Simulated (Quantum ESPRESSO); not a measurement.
# Monolayer GaS, strain +1 %: surface electronic structure, part 3 of 5

How far below the vacuum do the levels of monolayer GaS, strain +1 % lie, and where along the normal do they sit?

Quantum ESPRESSO 7.5; DFT, PBEsol, plane waves, ultrasoft GBRV pseudopotentials, scalar-relativistic.

So far: The structure; Projected DOS and spectra; Relaxing the atoms.

## (4) Self-consistent run

The self-consistent run comes first.

The input, scf.in:

```
&control
  calculation = 'scf'
  prefix = 'pes'
  outdir = './tmp'
  pseudo_dir = './pp'
  tprnfor = .true.
/
&system
  ibrav = 0
  nat = 4
  ntyp = 2
  ecutwfc = 40.0
  ecutrho = 200.0
  occupations = 'smearing'
  nbnd = 33
  smearing = 'fd'
  degauss = 0.00147
/
&electrons
  conv_thr = 2.4e-08
  mixing_beta = 0.3
  electron_maxstep = 120
  mixing_mode = 'local-TF'
/
ATOMIC_SPECIES
S 32.0600 s_pbesol_v1.4.uspp.F.UPF
Ga 69.7230 ga_pbesol_v1.4.uspp.F.UPF
CELL_PARAMETERS angstrom
 3.620850070 0.000000000 0.000000000
 -1.810425030 3.135746680 0.000000000
 0.000000000 0.000000000 19.650002100
ATOMIC_POSITIONS crystal
S 0.666666670 0.333333330 0.615519110
Ga 0.333333330 0.666666670 0.561744300
Ga 0.333333330 0.666666670 0.438255700
S 0.666666670 0.333333330 0.384480890
K_POINTS automatic
12 12 1 0 0 0
```

Launch:

```
$ OMP_NUM_THREADS=1 mpirun -n 4 pw.x -nk 4 -in scf.in > scf.out
```

Output:

```text
[banner, memory and clock lines left out]
Program PWSCF v.7.5 starts

          URL

     Message from routine setup:
     using ibrav=0 with symmetry is DISCOURAGED, use correct ibrav instead

     G-vector sticks info

     bravais-lattice index     =            0
     lattice parameter (alat)  =       6.8424  a.u.
     unit-cell volume          =    1505.6038 (a.u.)^3
     number of atoms/cell      =            4
     number of atomic types    =            2
     number of electrons       =        50.00
     number of Kohn-Sham states=           33
     kinetic-energy cutoff     =      40.0000  Ry
     charge density cutoff     =     200.0000  Ry
     scf convergence threshold =      2.4E-08
     mixing beta               =       0.3000
     number of iterations used =            8  local-TF  mixing
     Exchange-correlation= SLA  PW   PSX  PSC
                           (   1   4  10   8   0   0   0)

     celldm(1)=   6.842415  celldm(2)=   0.000000  celldm(3)=   0.000000
     celldm(4)=   0.000000  celldm(5)=   0.000000  celldm(6)=   0.000000

     crystal axes: (cart. coord. in units of alat)
               a(1) = (   1.000000   0.000000   0.000000 )
               a(2) = (  -0.500000   0.866025   0.000000 )
               a(3) = (   0.000000   0.000000   5.426903 )

     reciprocal axes: (cart. coord. in units 2 pi/alat)
               b(1) = (  1.000000  0.577351 -0.000000 )
               b(2) = (  0.000000  1.154701  0.000000 )
               b(3) = (  0.000000 -0.000000  0.184267 )

     PseudoPot. # 1 for S  read from file:
     ./pp/s_pbesol_v1.4.uspp.F.UPF
     Pseudo is Ultrasoft + core correction, Zval =  6.0
     Generated by new atomic code, or converted to UPF format
     Using radial grid of  907 points,  6 beta functions with:
                l(1) =   0
                l(2) =   0
                l(3) =   1
                l(4) =   1
                l(5) =   2
                l(6) =   2
     Q(r) pseudized with  8 coefficients,  rinner =    1.300   1.300   1.300
                                                       1.300   1.300

     PseudoPot. # 2 for Ga read from file:
     ./pp/ga_pbesol_v1.4.uspp.F.UPF
     Pseudo is Ultrasoft + core correction, Zval = 19.0
     Generated by new atomic code, or converted to UPF format
     Using radial grid of  871 points,  6 beta functions with:
                l(1) =   0
                l(2) =   0
                l(3) =   1
                l(4) =   1
                l(5) =   2
                l(6) =   2
     Q(r) pseudized with  8 coefficients,  rinner =    1.250   1.250   1.250
                                                       1.250   1.250

     atomic species   valence    mass     pseudopotential
     S                 6.00    32.06000     S ( 1.00)
     Ga               19.00    69.72300     Ga( 1.00)

     12 Sym. Ops. (no inversion) found

   Cartesian axes

     site n.     atom                  positions (alat units)
         1        S      tau(   1) = (   0.5000000   0.2886750   3.3403625  )
         2        Ga     tau(   2) = (  -0.0000000   0.5773500   3.0485318  )
         3        Ga     tau(   3) = (  -0.0000000   0.5773500   2.3783712  )
         4        S      tau(   4) = (   0.5000000   0.2886750   2.0865405  )

     number of k points=    19  Fermi-Dirac smearing, width (Ry)=  0.0015
                       cart. coord. in units 2pi/alat
        k(    1) = (   0.0000000   0.0000000   0.0000000), wk =   0.0138889
        k(    2) = (   0.0000000   0.0962251   0.0000000), wk =   0.0833333
        k(    3) = (   0.0000000   0.1924502   0.0000000), wk =   0.0833333
        k(    4) = (   0.0000000   0.2886753   0.0000000), wk =   0.0833333
        k(    5) = (   0.0000000   0.3849004   0.0000000), wk =   0.0833333
        k(    6) = (   0.0000000   0.4811254   0.0000000), wk =   0.0833333
        k(    7) = (   0.0000000  -0.5773505   0.0000000), wk =   0.0416667
        k(    8) = (   0.0833333   0.1443376   0.0000000), wk =   0.0833333
        k(    9) = (   0.0833333   0.2405627   0.0000000), wk =   0.1666667
        k(   10) = (   0.0833333   0.3367878   0.0000000), wk =   0.1666667
        k(   11) = (   0.0833333   0.4330129   0.0000000), wk =   0.1666667
        k(   12) = (   0.0833333   0.5292380   0.0000000), wk =   0.1666667
        k(   13) = (   0.1666667   0.2886753   0.0000000), wk =   0.0833333
        k(   14) = (   0.1666667   0.3849004   0.0000000), wk =   0.1666667
        k(   15) = (   0.1666667   0.4811254   0.0000000), wk =   0.1666667
        k(   16) = (   0.1666667   0.5773505   0.0000000), wk =   0.0833333
        k(   17) = (   0.2500000   0.4330129   0.0000000), wk =   0.0833333
        k(   18) = (   0.2500000   0.5292380   0.0000000), wk =   0.1666667
        k(   19) = (   0.3333333   0.5773505   0.0000000), wk =   0.0277778

     Dense  grid:    71999 G-vectors     FFT dimensions: (  32,  32, 180)

     Smooth grid:    51467 G-vectors     FFT dimensions: (  27,  27, 150)

     Initial potential from superposition of free atoms

     starting charge      47.9999, renormalised to      50.0000

     negative rho (up, down):  2.405E-03 0.000E+00
     Starting wfcs are   32 randomized atomic wfcs +    1 random wfcs

     per-process dynamical memory:    64.4 Mb

     Self-consistent Calculation

     iteration #  1     ecut=    40.00 Ry     beta= 0.30
     Davidson diagonalization with overlap
     ethr =  1.00E-02,  avg # of iterations =  8.7

     negative rho (up, down):  1.969E-03 0.000E+00

     total energy              =    -878.57152941 Ry
     estimated scf accuracy    <       9.55127370 Ry

     iteration #  2     ecut=    40.00 Ry     beta= 0.30
     Davidson diagonalization with overlap
     ethr =  1.00E-02,  avg # of iterations =  1.5

     negative rho (up, down):  1.935E-03 0.000E+00

     total energy              =    -877.88815949 Ry
     estimated scf accuracy    <       2.80481760 Ry

     iteration #  3     ecut=    40.00 Ry     beta= 0.30
     Davidson diagonalization with overlap
     ethr =  5.61E-03,  avg # of iterations =  2.0

     negative rho (up, down):  5.413E-03 0.000E+00

     total energy              =    -878.11755681 Ry
     estimated scf accuracy    <       0.28404029 Ry

     iteration #  4     ecut=    40.00 Ry     beta= 0.30
     Davidson diagonalization with overlap
     ethr =  5.68E-04,  avg # of iterations =  3.3

     negative rho (up, down):  1.081E-02 0.000E+00

     total energy              =    -878.15102885 Ry
     estimated scf accuracy    <       0.14597661 Ry

     iteration #  5     ecut=    40.00 Ry     beta= 0.30
[...]
ethr =  3.00E-06,  avg # of iterations =  6.7

     negative rho (up, down):  9.356E-03 0.000E+00

     total energy              =    -878.19379566 Ry
     estimated scf accuracy    <       0.00140146 Ry

     iteration #  9     ecut=    40.00 Ry     beta= 0.30
     Davidson diagonalization with overlap
     ethr =  2.80E-06,  avg # of iterations =  7.3

     negative rho (up, down):  7.552E-03 0.000E+00

     total energy              =    -878.19371976 Ry
     estimated scf accuracy    <       0.00132177 Ry

     iteration # 10     ecut=    40.00 Ry     beta= 0.30
     Davidson diagonalization with overlap
     ethr =  2.64E-06,  avg # of iterations =  6.5

     negative rho (up, down):  2.204E-03 0.000E+00

     total energy              =    -878.19397689 Ry
     estimated scf accuracy    <       0.00061049 Ry

     iteration # 11     ecut=    40.00 Ry     beta= 0.30
     Davidson diagonalization with overlap
     ethr =  1.22E-06,  avg # of iterations = 10.3

     negative rho (up, down):  1.561E-03 0.000E+00

     total energy              =    -878.19417211 Ry
     estimated scf accuracy    <       0.00005420 Ry

     iteration # 12     ecut=    40.00 Ry     beta= 0.30
     Davidson diagonalization with overlap
     ethr =  1.08E-07,  avg # of iterations =  4.1

     negative rho (up, down):  4.945E-04 0.000E+00

     total energy              =    -878.19410960 Ry
     estimated scf accuracy    <       0.00009132 Ry

     iteration # 13     ecut=    40.00 Ry     beta= 0.30
     Davidson diagonalization with overlap
     ethr =  1.08E-07,  avg # of iterations =  7.7

     negative rho (up, down):  4.145E-04 0.000E+00

     total energy              =    -878.19412745 Ry
     estimated scf accuracy    <       0.00000201 Ry

     iteration # 14     ecut=    40.00 Ry     beta= 0.30
     Davidson diagonalization with overlap
     ethr =  4.02E-09,  avg # of iterations =  5.0

     negative rho (up, down):  3.912E-04 0.000E+00

     total energy              =    -878.19412885 Ry
     estimated scf accuracy    <       0.00000031 Ry

     iteration # 15     ecut=    40.00 Ry     beta= 0.30
     Davidson diagonalization with overlap
     ethr =  6.25E-10,  avg # of iterations =  3.1

     negative rho (up, down):  3.562E-04 0.000E+00

     total energy              =    -878.19412764 Ry
     estimated scf accuracy    <       0.00000314 Ry

     iteration # 16     ecut=    40.00 Ry     beta= 0.30
     Davidson diagonalization with overlap
     ethr =  6.25E-10,  avg # of iterations =  3.0

     negative rho (up, down):  3.527E-04 0.000E+00

     total energy              =    -878.19412829 Ry
     estimated scf accuracy    <       0.00000003 Ry

     iteration # 17     ecut=    40.00 Ry     beta= 0.30
     Davidson diagonalization with overlap
     ethr =  6.95E-11,  avg # of iterations =  2.8

     negative rho (up, down):  3.502E-04 0.000E+00

     total energy              =    -878.19412828 Ry
     estimated scf accuracy    <       0.00000004 Ry

     iteration # 18     ecut=    40.00 Ry     beta= 0.30
     Davidson diagonalization with overlap
     ethr =  6.95E-11,  avg # of iterations =  2.0

     negative rho (up, down):  3.469E-04 0.000E+00

     End of self-consistent calculation

          k = 0.0000 0.0000 0.0000 (  6351 PWs)   bands (ev):

   -94.8514 -94.8514 -94.8500 -94.8499 -94.8177 -94.8015 -15.6884 -15.5306
   -15.5306 -15.4644 -15.4644 -15.4456 -15.4456 -15.3990 -15.2875 -15.2875
   -14.8001 -14.4496  -7.4288  -4.6317  -2.4077  -2.4077  -2.2970  -2.2970
    -1.4641   0.9320   1.9339   3.7137   3.7137   4.3777   4.4820   4.9553
     5.4134

          k = 0.0000 0.0962 0.0000 (  6370 PWs)   bands (ev):

   -94.8515 -94.8515 -94.8500 -94.8499 -94.8178 -94.8015 -15.6918 -15.5531
   -15.5288 -15.5179 -15.4602 -15.4475 -15.4433 -15.3622 -15.2879 -15.2794
   -14.7035 -14.3724  -7.3816  -4.6339  -2.9184  -2.7762  -2.5204  -2.3958
    -1.3880   1.3576   2.3157   3.3915   3.8584   4.4860   4.4897   4.8376
     5.5053

          k = 0.0000 0.1925 0.0000 (  6400 PWs)   bands (ev):

   -94.8517 -94.8515 -94.8502 -94.8501 -94.8179 -94.8014 -15.7080 -15.5900
   -15.5895 -15.5248 -15.4531 -15.4486 -15.4360 -15.3398 -15.2892 -15.2511
   -14.4441 -14.1518  -7.2782  -4.8126  -3.8785  -3.5300  -2.8015  -2.6452
    -1.3568   1.9496   2.2523   3.6112   4.1733   4.2781   4.7709   4.9948
     5.7183

          k = 0.0000 0.2887 0.0000 (  6424 PWs)   bands (ev):

   -94.8518 -94.8516 -94.8505 -94.8502 -94.8178 -94.8014 -15.7415 -15.6507
   -15.6064 -15.5215 -15.4608 -15.4327 -15.4238 -15.3381 -15.2909 -15.2174
   -14.0722 -13.8211  -7.2754  -5.5647  -4.6836  -3.6990  -3.1378  -2.9479
    -1.4849   1.6158   1.9824   3.9964   4.1348   4.4157   5.2650   5.2795
     6.1296

          k = 0.0000 0.3849 0.0000 (  6454 PWs)   bands (ev):

[...]
6.7312

          k = 0.0000 0.4811 0.0000 (  6446 PWs)   bands (ev):

[...]
7.3701

          k = 0.0000-0.5774 0.0000 (  6466 PWs)   bands (ev):

[...]
7.5411

          k = 0.0833 0.1443 0.0000 (  6387 PWs)   bands (ev):

[...]
5.6632

          k = 0.0833 0.2406 0.0000 (  6408 PWs)   bands (ev):

[...]
5.6025

          k = 0.0833 0.3368 0.0000 (  6435 PWs)   bands (ev):

[...]
6.5234

          k = 0.0833 0.4330 0.0000 (  6453 PWs)   bands (ev):

[...]
6.7373

          k = 0.0833 0.5292 0.0000 (  6443 PWs)   bands (ev):

[...]
7.3538

          k = 0.1667 0.2887 0.0000 (  6425 PWs)   bands (ev):

[...]
5.8844

          k = 0.1667 0.3849 0.0000 (  6438 PWs)   bands (ev):

[...]
6.5320

          k = 0.1667 0.4811 0.0000 (  6443 PWs)   bands (ev):

[...]
6.9562

          k = 0.1667 0.5774 0.0000 (  6429 PWs)   bands (ev):

[...]
7.9006

          k = 0.2500 0.4330 0.0000 (  6469 PWs)   bands (ev):

[...]
6.6393

          k = 0.2500 0.5292 0.0000 (  6448 PWs)   bands (ev):

   -94.8519 -94.8517 -94.8507 -94.8505 -94.8180 -94.8014 -15.8048 -15.7333
   -15.6058 -15.5371 -15.4563 -15.4140 -15.4086 -15.3284 -15.3075 -15.1671
   -12.9340 -12.8116  -8.1277  -7.2110  -5.4311  -4.9973  -3.8740  -3.0256
    -2.6299   1.4533   2.4395   3.5538   4.4994   5.1135   5.9965   7.1307
     7.2044

          k = 0.3333 0.5774 0.0000 (  6465 PWs)   bands (ev):

   -94.8518 -94.8518 -94.8507 -94.8507 -94.8181 -94.8014 -15.8058 -15.7358
   -15.6053 -15.5399 -15.4519 -15.4182 -15.4086 -15.3221 -15.3135 -15.1657
   -12.8539 -12.7422  -8.1384  -7.2157  -5.6778  -5.2556  -3.6575  -2.9742
    -2.7981   1.3008   2.5302   3.6133   4.4435   5.6944   6.5208   7.1801
     7.2633

     the Fermi energy is     0.0418 ev

!    total energy              =    -878.19412828 Ry
     estimated scf accuracy    <          1.3E-09 Ry
     smearing contrib. (-TS)   =       0.00000000 Ry
     internal energy E=F+TS    =    -878.19412828 Ry

     The total energy is F=E-TS. E is the sum of the following terms:
     one-electron contribution =   -3243.12334433 Ry
     hartree contribution      =    1623.53645916 Ry
     xc contribution           =    -112.70013435 Ry
     ewald contribution        =     854.09289123 Ry

     convergence has been achieved in  18 iterations

     negative rho (up, down):  3.469E-04 0.000E+00

     Forces acting on atoms (cartesian axes, Ry/au):

     atom    1 type  1   force =     0.00000000    0.00000000    0.00220543
     atom    2 type  2   force =     0.00000000    0.00000000    0.00086263
     atom    3 type  2   force =     0.00000000    0.00000000   -0.00086263
     atom    4 type  1   force =    -0.00000000   -0.00000000   -0.00220543

     Total force =     0.003349     Total SCF correction =     0.000224

     XML data file, charge density, pseudopotentials, collected wavefunctions

                                        0.00s GPU  (     471 calls)
```

Run time: 2.6 min. Hardware: 4 MPI ranks of Intel Xeon at 2.50GHz (Skylake/Cascade Lake), shared host; 8.3 min of CPU time.

Numbers from this step:

```yaml
free_energy: -11948.4398 eV
fermi_energy: 0.04178 eV
gap_on_the_k_mesh: 2.281 eV
```

## (5) Planar potential and vacuum level

pp.x writes the bare plus Hartree potential and average.x takes its planar mean, whose flat part in the vacuum is the vacuum level.

The input, pp.in:

```
&inputpp
  prefix = 'pes'
  outdir = './tmp'
  filplot = 'v.dat'
  plot_num = 11
/
```

The input, average.in:

```
1
v.dat
1.0
400
3
3.779
```

Launch:

```
$ OMP_NUM_THREADS=1 pp.x -in pp.in > pp.out
$ OMP_NUM_THREADS=1 average.x < average.in > average.out
```

Output:

```text
[banner, memory and clock lines left out]
Program POST-PROC v.7.5 starts

          URL

     ./tmp/pes.save/

     IMPORTANT: XC functional enforced from input :
     Exchange-correlation= PBESOL
                           (   1   4  10   8   0   0   0)
     Any further DFT definition will be discarded
     Please, verify this is what you really want

     G-vector sticks info

     negative rho (up, down):  3.469E-04 0.000E+00

     Calling punch_plot, plot_num =  11
     Writing data to file  v.dat
     Message from routine chdens:
     namelist plot not found or invalid, exiting
```

Run time: 7.5 s. Hardware: 1 MPI rank.

This step gave:

* ionisation potential, upper face: 6.162 eV
* upper vacuum level less the lowest empty level (Kohn–Sham affinity): 3.881 eV
* ionisation potential, lower face: 6.162 eV

From the valence-band maximum. Table of planar mean, electrostatic potential by z:

| z (Å) | planar mean, electrostatic potential (eV) |
| --- | --- |
| 0.0 | 6.16 |
| 0.5 | 6.16 |
| 1.0 | 6.16 |
| 1.5 | 6.16 |
| 2.0 | 6.16 |
| 2.5 | 6.16 |
| 3.0 | 6.16 |
| 3.5 | 6.16 |
| 4.0 | 6.16 |
| 4.5 | 6.16 |
| 5.0 | 6.15 |
| 5.5 | 6.09 |
| 6.0 | 5.84 |
| 6.5 | 4.60 |
| 7.0 | -1.01 |
| 7.5 | -10.1 |
| 8.0 | -9.23 |
| 8.5 | -8.53 |
| 9.0 | -4.90 |
| 9.5 | 1.73 |
| 10.0 | 2.53 |
| 10.5 | -2.65 |
| 11.0 | -8.12 |
| 11.5 | -8.66 |
| 12.0 | -10.7 |
| 12.5 | -4.25 |
| 13.0 | 3.67 |
| 13.5 | 5.64 |
| 14.0 | 6.05 |
| 14.5 | 6.14 |
| 15.0 | 6.16 |
| 15.5 | 6.16 |
| 16.0 | 6.16 |
| 16.5 | 6.16 |
| 17.0 | 6.16 |
| 17.5 | 6.16 |
| 18.0 | 6.16 |
| 18.5 | 6.16 |
| 19.0 | 6.16 |
| 19.5 | 6.16 |

(Part 3 of 5 ends here.)

[Logs are printed without paths, hosts, clocks, repeated set-up lines and the standing remarks that a program may print on its own settings, such as how far it seeks lower states.]

[Hosts, paths, dates, database ids (printed as entryN), source tags and the programs' standing remarks are cut or masked in the printed files.]

[Maps of the electrostatic potential energy from the unnamed code leave out the sawtooth potential of an applied field or a dipole correction, so their vacuum need not be flat; work functions include it.]
